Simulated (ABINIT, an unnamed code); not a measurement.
# Excitons of AlN (P6_3/mmc) on ever denser meshes, part 2 of 3

How far does the k mesh set the exciton binding of AlN (P6_3/mmc)?

ABINIT 10.8.3.22 (patched build) and the unnamed code; LDA and many-body steps on it, plane waves. Known limits of the many-body steps: not at the basis limit; coarse k mesh; bindings not settled in the k mesh.

So far. Step 4 (Self-energy, 3×3×2 mesh, 27 bands, screening to 98 eV): The gap on the mesh goes from 3.30 eV to 4.43 eV, a correction of +1.14 eV. Step 5 (Excitons): The lowest state lies at 3.603 eV, 0.830 eV under the direct gap.

## (6) Triplet (no exchange term)

Level of this step: Bethe-Salpeter equation on LDA with a scissors shift, plane waves, norm-conserving pseudopotentials (ABINIT).

run.abi reads:

```
acell 3*1.0 Angstrom
rprim 
  3.312115741816 -0.000000000004 0.000000000000
  -1.656057870905 2.868376372688 0.000000000000
  0.000000000000 0.000000000000 4.187563000000
ntypat 2
znucl 13 7
natom 4
typat 1 1 2 2
xred 
  0.333333333333 0.666666666667 0.750000000000
  0.666666666667 0.333333333333 0.250000000000
  0.333333333333 0.666666666667 0.250000000000
  0.666666666667 0.333333333333 0.750000000000
pp_dirpath "pseudos"
pseudos "Al.upf, N.upf"
ecut 36
ngkpt 3 3 2
nshiftk 1
shiftk 0 0 0
kptopt 1
chksymbreak 0
istwfk *1
occopt 1
irdwfk 1
optdriver 99
bs_calctype 1
mbpt_sciss 1.135 eV
bs_loband 5
nband 10
bs_exchange_term 0
bs_coulomb_term 11
bs_coupling 0
bs_algorithm 1
bs_freq_mesh 0 8 0.05 eV
zcut 0.15 eV
ecuteps 3.6
ecutwfn 18
inclvkb 2
irdscr 1
indata_prefix "in"
outdata_prefix "out"
tmpdata_prefix "tmp"
```

Command:

```bash
$ abinit run.abi > log
```

Numbers of over 12 decimals in the logs are rounded to 6 here.

What it wrote:

```text
.Version 10.8.3.22 of ABINIT. v10.8.2 released Aug 2026.

 Symmetries : space group P6_3/m m c (#194); Bravais hP (primitive hexag.)
[... echo of the input left out ...]
== DATASET  1 ==================================================================
-   mpi_nproc: 1, omp_nthreads: -1 (-1 if OMP is not activated)

--- !DatasetInfo
iteration_state: {dtset: 1, }
dimensions: {natom: 4, nkpt: 6, mband: 10, nsppol: 1, nspinor: 1, nspden: 1, mpw: 996, }
cutoff_energies: {ecut:  18.0, pawecutdg:  -1.0, }
electrons: {nelect:   1.60000000E+01, charge:   0.00000000E+00, occopt:   1.00000000E+00, tsmear:   1.00000000E-02, }

 Exciton: Calculation of dielectric properties by solving the Bethe-Salpeter equation
 in frequency domain and reciprocal space on a transitions basis set.
 Based on a program developed by L. Reining, V. Olevano, F. Sottile,
 S. Albrecht, and G. Onida. Incorporated in ABINIT by M. Giantomassi.

.Using double precision arithmetic ; gwpc =  8

[... cell and pseudopotentials left out ...]
--------------------------------------------------------------------------------

 ==== K-mesh for the wavefunctions ====
 Number of points in the irreducible wedge :     6
[... list of points left out ...]
 Together with 24 symmetry operations and time-reversal symmetry
 yields    18 points in the full Brillouin Zone.

 ==== Q-mesh for the screening function ====
 Number of points in the irreducible wedge :     6
[... list of points left out ...]
 Together with 24 symmetry operations and time-reversal symmetry
 yields    18 points in the full Brillouin Zone.

 vcoul_init : cutoff-mode = AUXILIARY_FUNCTION
 q-points for optical limit:   1
     1)      0.000010    0.000020    0.000030
 setmesh: FFT mesh size selected  =    15x   15x   24
[...]
q = (  0.000000  0.000000  1.259448) [r.l.u.]
 Number of electrons calculated from density =   15.9902; Expected =   16.0000
 average of density, n =  0.059560
 r_s =    1.5885
 omega_plasma =   23.5414 [eV]

. Writing resonant excitonic Hamiltonian on file out_BSR; file size=   0.00 [Gb].
 Direct diagonalization of the resonant excitonic Hamiltonian, Matrix size= 144
. Using LAPACK sequential version.
 Excitonic eigenvalues in eV up to n=   32
   3.53004   4.50092   5.11092   5.11163   5.69711   5.70297   5.77687   6.08688
   6.08728   6.10631   6.16937   6.17138   6.20755   6.21631   6.31922   6.37657
   6.45532   6.45696   6.77752   6.95930   6.97612   6.97866   6.99327   6.99592
   7.00780   7.01680   7.03128   7.07935   7.08742   7.09249   7.10700   7.14770

 First excitonic eigenvalue=    3.53 [eV]
 Last  excitonic eigenvalue=   12.26 [eV]

 GW  direct gap       4.43  0.00 [eV]
 EXC direct gap       3.53  0.00 [eV]
 EXC binding energy   0.90  0.00 [eV]

 Excitonic eigenvalues up to the GW energy gap [eV]
  1 (  3.53  0.00)

 Macroscopic dielectric function:
 omega [eV] <KS_RPA_nlf>  <GW_RPA_nlf>  <BSE>
   0.0000   3.5743   0.0000   3.1907   0.0000   3.6906   0.0000
   0.0500   3.5745   0.0011   3.1908   0.0006   3.6908   0.0012
   0.1000   3.5751   0.0022   3.1911   0.0012   3.6914   0.0023
[...]
0.4000   3.5861   0.0089   3.1971   0.0048   3.7031   0.0095
   0.4500   3.5893   0.0101   3.1988   0.0054   3.7064   0.0107

 Writing KS-RPA macroscopic dielectric function without local fields to file: out_RPA_NLF_MDF
 Writing GW-RPA macroscopic dielectric function without local fields to file: out_GW_NLF_MDF
 Writing EXC Macroscopic dielectric function to file: out_EXC_MDF

== END DATASET(S) ==============================================================
================================================================================

 -outvars: echo values of variables after computation  --------
           etotal      0.0000000000E+00
            nband          10
             nkpt           6
          spgroup         194
 [... the other variables as echoed above ...]

 Calculation completed.
```

The lowest triplet lies at 3.530 eV; without spin-orbit coupling triplets are dark, so no spectrum is read.

## (7) Beyond Tamm-Dancoff

run.abi, as its differences from that of step 6:

```diff
@@ -30,5 +30,5 @@
 nband 10
-bs_exchange_term 0
+bs_exchange_term 1
 bs_coulomb_term 11
-bs_coupling 0
+bs_coupling 1
 bs_algorithm 1
```

Command:

```bash
$ abinit run.abi > log
```

What it wrote:

```text
.Version 10.8.3.22 of ABINIT. v10.8.2 released Aug 2026.

 Symmetries : space group P6_3/m m c (#194); Bravais hP (primitive hexag.)
[... echo of the input left out ...]
== DATASET  1 ==================================================================
-   mpi_nproc: 1, omp_nthreads: -1 (-1 if OMP is not activated)

--- !DatasetInfo
iteration_state: {dtset: 1, }
dimensions: {natom: 4, nkpt: 6, mband: 10, nsppol: 1, nspinor: 1, nspden: 1, mpw: 996, }
cutoff_energies: {ecut:  18.0, pawecutdg:  -1.0, }
electrons: {nelect:   1.60000000E+01, charge:   0.00000000E+00, occopt:   1.00000000E+00, tsmear:   1.00000000E-02, }

 Exciton: Calculation of dielectric properties by solving the Bethe-Salpeter equation
 in frequency domain and reciprocal space on a transitions basis set.
 Based on a program developed by L. Reining, V. Olevano, F. Sottile,
 S. Albrecht, and G. Onida. Incorporated in ABINIT by M. Giantomassi.

.Using double precision arithmetic ; gwpc =  8

[... cell and pseudopotentials left out ...]
--------------------------------------------------------------------------------

 ==== K-mesh for the wavefunctions ====
 Number of points in the irreducible wedge :     6
[... list of points left out ...]
 Together with 24 symmetry operations and time-reversal symmetry
 yields    18 points in the full Brillouin Zone.

 ==== Q-mesh for the screening function ====
 Number of points in the irreducible wedge :     6
[... list of points left out ...]
 Together with 24 symmetry operations and time-reversal symmetry
 yields    18 points in the full Brillouin Zone.

 vcoul_init : cutoff-mode = AUXILIARY_FUNCTION
 q-points for optical limit:   1
     1)      0.000010    0.000020    0.000030
 setmesh: FFT mesh size selected  =    15x   15x   24
[...]
q = (  0.862691  0.000000  0.000000) [r.l.u.]
 q = (  0.000000  0.862691  0.000000) [r.l.u.]
 q = (  0.000000  0.000000  1.259448) [r.l.u.]
 q = (  0.996149 -0.498075  0.000000) [r.l.u.]
 q = ( -0.000000  0.862691  0.000000) [r.l.u.]
 q = (  0.000000  0.000000  1.259448) [r.l.u.]
 Number of electrons calculated from density =   15.9902; Expected =   16.0000
 average of density, n =  0.059560
 r_s =    1.5885
 omega_plasma =   23.5414 [eV]

. Writing resonant excitonic Hamiltonian on file out_BSR; file size=   0.00 [Gb].
. Writing coupling excitonic Hamiltonian on file out_BSC; file size=   0.00 [Gb].
. Direct diagonalization of the full excitonic Hamiltonian, Matrix size= 288
. Using LAPACK sequential version to solve FHv = ev with H positive definite.
 First excitonic eigenvalue:    3.61 [eV].
 Last  excitonic eigenvalue:   12.58 [eV].

 GW  direct gap       4.43  0.00 [eV]
 EXC direct gap       3.61  0.00 [eV]
 EXC binding energy   0.83  0.00 [eV]

 Excitonic eigenvalues up to the GW energy gap [eV]
145 (  3.61  0.00)

 Macroscopic dielectric function:
 omega [eV] <KS_RPA_nlf>  <GW_RPA_nlf>  <BSE>
   0.0000   3.5743   0.0000   3.1907   0.0000   3.5664   0.0000
   0.0500   3.5745   0.0011   3.1908   0.0006   3.5666   0.0010
   0.1000   3.5751   0.0022   3.1911   0.0012   3.5671   0.0021
[...]
0.4000   3.5861   0.0089   3.1971   0.0048   3.5776   0.0085
   0.4500   3.5893   0.0101   3.1988   0.0054   3.5806   0.0096

 Writing KS-RPA macroscopic dielectric function without local fields to file: out_RPA_NLF_MDF
 Writing GW-RPA macroscopic dielectric function without local fields to file: out_GW_NLF_MDF
 Writing EXC Macroscopic dielectric function to file: out_EXC_MDF

== END DATASET(S) ==============================================================
================================================================================

 -outvars: echo values of variables after computation  --------
           etotal      0.0000000000E+00
            nband          10
             nkpt           6
          spgroup         194
 [... the other variables as echoed above ...]

 Calculation completed.
```

This step gave:

| Quantity | Value |
| --- | --- |
| direct gap of the transition levels | 4.433 eV |
| transitions in the window | 144 |
| lowest state | 3.61 eV |
| binding of the lowest state below the direct gap | 0.8230 eV |
| Coulomb term of one mesh cell | 0.9333 eV |

The binding is 0.88 times the screened Coulomb term of one mesh cell (0.93 eV), so it is not shown settled.

The lowest state lies at 3.610 eV, 0.823 eV under the direct gap.

## (8) RPA with local fields (no direct term)

run.abi, as its differences from that of step 7:

```diff
@@ -28,9 +28,9 @@
 mbpt_sciss 1.135 eV
-bs_loband 5
-nband 10
+bs_loband 3
+nband 14
 bs_exchange_term 1
-bs_coulomb_term 11
-bs_coupling 1
-bs_algorithm 1
-bs_freq_mesh 0 8 0.05 eV
+bs_coulomb_term 0
+bs_coupling 0
+bs_algorithm 2
+bs_freq_mesh 0 10 0.1 eV
 zcut 0.15 eV
@@ -40,2 +40,4 @@
 irdscr 1
+bs_haydock_niter 300
+bs_haydock_tol -0.02 0
 indata_prefix "in"
```

Command:

```bash
$ abinit run.abi > log
```

What it wrote:

```text
.Version 10.8.3.22 of ABINIT. v10.8.2 released Aug 2026.

 Symmetries : space group P6_3/m m c (#194); Bravais hP (primitive hexag.)
[... echo of the input left out ...]
== DATASET  1 ==================================================================
-   mpi_nproc: 1, omp_nthreads: -1 (-1 if OMP is not activated)

--- !DatasetInfo
iteration_state: {dtset: 1, }
dimensions: {natom: 4, nkpt: 6, mband: 14, nsppol: 1, nspinor: 1, nspden: 1, mpw: 996, }
cutoff_energies: {ecut:  18.0, pawecutdg:  -1.0, }
[...]
0.1000   4.9553   0.0026   4.4387   0.0015   4.3134   0.0014
   0.2000   4.9579   0.0052   4.4402   0.0029   4.3148   0.0027
[...]
0.8000   5.0108   0.0219   4.4700   0.0121   4.3422   0.0111
   0.9000   5.0263   0.0250   4.4785   0.0137   4.3501   0.0126

== END DATASET(S) ==============================================================
================================================================================

 -outvars: echo values of variables after computation  --------
           etotal      0.0000000000E+00
            nband          14
             nkpt           6
          spgroup         194
 [... the other variables as echoed above ...]

 Calculation completed.
```

This step gave:

```
direct gap of the transition levels : 4.433 eV
transitions in the window           : 648
```

## (9) Dielectric constant by perturbation theory

This step: unnamed code; DFT, LDA, linear response to an electric field, plane waves, PAW.

The response to a uniform field gives ε∞, a yardstick for the screening that GW builds on its mesh.

input.yaml reads:

```yaml
crystal:
  lattice:
    - [3.3121157418, 0.0, 0.0]
    - [-1.6560578709, 2.8683763727, 0.0]
    - [0.0, 0.0, 4.187563]
  atoms:
    - { symbol: Al, position: [0.3333333333, 0.6666666667, 0.75] }
    - { symbol: Al, position: [0.6666666667, 0.3333333333, 0.25] }
    - { symbol: "N", position: [0.3333333333, 0.6666666667, 0.25] }
    - { symbol: "N", position: [0.6666666667, 0.3333333333, 0.75] }
kpoints:
  mp_grid: { grid: [6, 6, 6] }
hamiltonian:
  xc: lda
scf:
  occupations: { method: fixed }
dielectric: {}
```

Command:

```bash
$ dft run input.yaml --threads 1 --pin off --max-ram 1382MiB --backend cpu --events-out ev --progress --plain --runs-dir out
```

What it wrote:

```text
Engine: dft, aarch64-unknown-linux-gnu
Pseudopotentials: kind: paw
Pseudopotential: Al, paw, valence charge 3, recommended cutoff 420 eV (normal), Al.paw
Pseudopotential: N, paw, valence charge 5, recommended cutoff 420 eV (normal), N.paw
Functional definition: SPW92
  exchange = slater_x
  correlation = pw_c
Crystal: 4 atoms, lattice volume = 39.784 Å³
[...]
-0.00000    2.54147    0.00000
[...]
site 2:
[...]
-0.00000   -0.00000   -3.15814
    site 3:
        -2.54147   -0.00000   -0.00000
        -0.00000   -2.54147   -0.00000
        -0.00000   -0.00000   -3.15814
  Z* charge neutrality: 4.025e-3 e pre-enforcement
  solved inside a basis spanned on kpoints, on 6×6×6 k-points, its susceptibility summed on 12×12×8: ε∞ is read to err by 1.7e-2, Z* by 1.6e-2 e (field_mesh: kpoints solves on kpoints); Z* is corrected for what the basis lacks
[key lines of the parts left out:]
SCF converged after 7 iterations
Free energy (F): -1779.306537 eV
Fermi energy:    8.701279 eV
```

It took 38 s on 1 thread; peak memory 0.39 GiB.

The field response gives a mean ε∞ of 4.67, which the model screening below takes as its input.

## (10) Model screening

This step: ABINIT 10.8.3.22 (patched build); Bethe-Salpeter equation on LDA with a scissors shift, plane waves, norm-conserving pseudopotentials.

run.abi, as its differences from that of step 8:

```diff
@@ -31,3 +31,3 @@
 bs_exchange_term 1
-bs_coulomb_term 0
+bs_coulomb_term 21
 bs_coupling 0
@@ -39,3 +39,4 @@
 inclvkb 2
-irdscr 1
+mdf_epsinf 4.66
+irdden 1
 bs_haydock_niter 300
```

Command:

```bash
$ abinit run.abi > log
```

What it wrote:

```text
.Version 10.8.3.22 of ABINIT. v10.8.2 released Aug 2026.

 Symmetries : space group P6_3/m m c (#194); Bravais hP (primitive hexag.)
[... echo of the input left out ...]
== DATASET  1 ==================================================================
-   mpi_nproc: 1, omp_nthreads: -1 (-1 if OMP is not activated)

--- !DatasetInfo
iteration_state: {dtset: 1, }
dimensions: {natom: 4, nkpt: 6, mband: 14, nsppol: 1, nspinor: 1, nspden: 1, mpw: 996, }
cutoff_energies: {ecut:  18.0, pawecutdg:  -1.0, }
[...]
0.1000   4.9553   0.0026   4.4387   0.0015   5.1402   0.0028
   0.2000   4.9579   0.0052   4.4402   0.0029   5.1430   0.0056
[...]
0.8000   5.0108   0.0219   4.4700   0.0121   5.2002   0.0235
   0.9000   5.0263   0.0250   4.4785   0.0137   5.2169   0.0269

== END DATASET(S) ==============================================================
================================================================================

 -outvars: echo values of variables after computation  --------
           etotal      0.0000000000E+00
            nband          14
             nkpt           6
          spgroup         194
 [... the other variables as echoed above ...]

 Calculation completed.
```

This step gave:

- direct gap of the transition levels: 4.433 eV
- transitions in the window: 648
- Coulomb term of one mesh cell: 0.9809 eV

## (11) Empty states on the mesh, 3×3×4 mesh, 24 bands

This step: DFT, LDA, plane waves, norm-conserving pseudopotentials.

run.abi reads:

```
acell 3*1.0 Angstrom
rprim 
  3.312115741816 -0.000000000004 0.000000000000
  -1.656057870905 2.868376372688 0.000000000000
  0.000000000000 0.000000000000 4.187563000000
ntypat 2
znucl 13 7
natom 4
typat 1 1 2 2
xred 
  0.333333333333 0.666666666667 0.750000000000
  0.666666666667 0.333333333333 0.250000000000
  0.333333333333 0.666666666667 0.250000000000
  0.666666666667 0.333333333333 0.750000000000
pp_dirpath "pseudos"
pseudos "Al.upf, N.upf"
ecut 36
ngkpt 3 3 4
nshiftk 1
shiftk 0.11 0.21 0.31
kptopt 3
chksymbreak 0
iscf -2
irdden 1
istwfk *1
nband 24
nbdbuf 4
tolwfr 1e-09
nstep 60
prtvol 0
indata_prefix "in"
outdata_prefix "out"
tmpdata_prefix "tmp"
```

Command:

```bash
$ abinit run.abi > log
```

What it wrote:

```text
.Version 10.8.3.22 of ABINIT. v10.8.2 released Aug 2026.

 Symmetries : space group P6_3/m m c (#194); Bravais hP (primitive hexag.)
[... echo of the input left out ...]
== DATASET  1 ==================================================================
-   mpi_nproc: 1, omp_nthreads: -1 (-1 if OMP is not activated)

--- !DatasetInfo
iteration_state: {dtset: 1, }
dimensions: {natom: 4, nkpt: 36, mband: 24, nsppol: 1, nspinor: 1, nspden: 1, mpw: 2792, }
cutoff_energies: {ecut:  36.0, pawecutdg:  -1.0, }
[...]
-0.33044   -0.20153    0.02933    0.14298    0.14942    0.20092    0.21643    0.26489
   0.41620    0.44806    0.55701    0.57986    0.65247    0.68128    0.69163    0.70465
   0.71264    0.76887    0.88610    0.89339    0.91349    0.96480    1.11452    1.11852
 prteigrs : prtvol=0 or 1, do not print more k-points.

== END DATASET(S) ==============================================================
================================================================================

 -outvars: echo values of variables after computation  --------
            nband          24
             nkpt          36
          spgroup         194
 [... the other variables as echoed above ...]

 Calculation completed.
```

Numbers from this step:

- gap: 4.117 eV
- k of the valence top: 0.0367, 0.07, 0.0775
- k of the conduction bottom: 0.0367, 0.07, 0.0775
- least direct gap: 4.117 eV
- k points computed: 36
- lowest point of the top converged band, above the valence top: 17.10 eV

On this mesh the gap is 4.117 eV.

[end of part 2 of 3]

[Paths, hosts, dates, memory and timing lines, banners, echoed tables and standing remarks are left out of the program output.]

[Logs are printed without paths, hosts, clocks, repeated set-up lines and the standing remarks that a program may print on its own settings, such as how far it seeks lower states.]

[Runs of the session that timed out or met a known fault of the program may be left out.]

[Hosts, paths, dates, database ids (printed as entryN), source tags and the programs' standing remarks are cut or masked in the printed files.]

[G0W0 gaps are taken among the corrected bands and points alone; a level outside them can change the order at an edge.]

[Where the unnamed code stands beside ABINIT at settings called matched, ABINIT's density can come from a denser mesh and the files from another edition; pairs whose starting gaps differed by over 0.03 eV were left out, so agreement reads better than it is.]
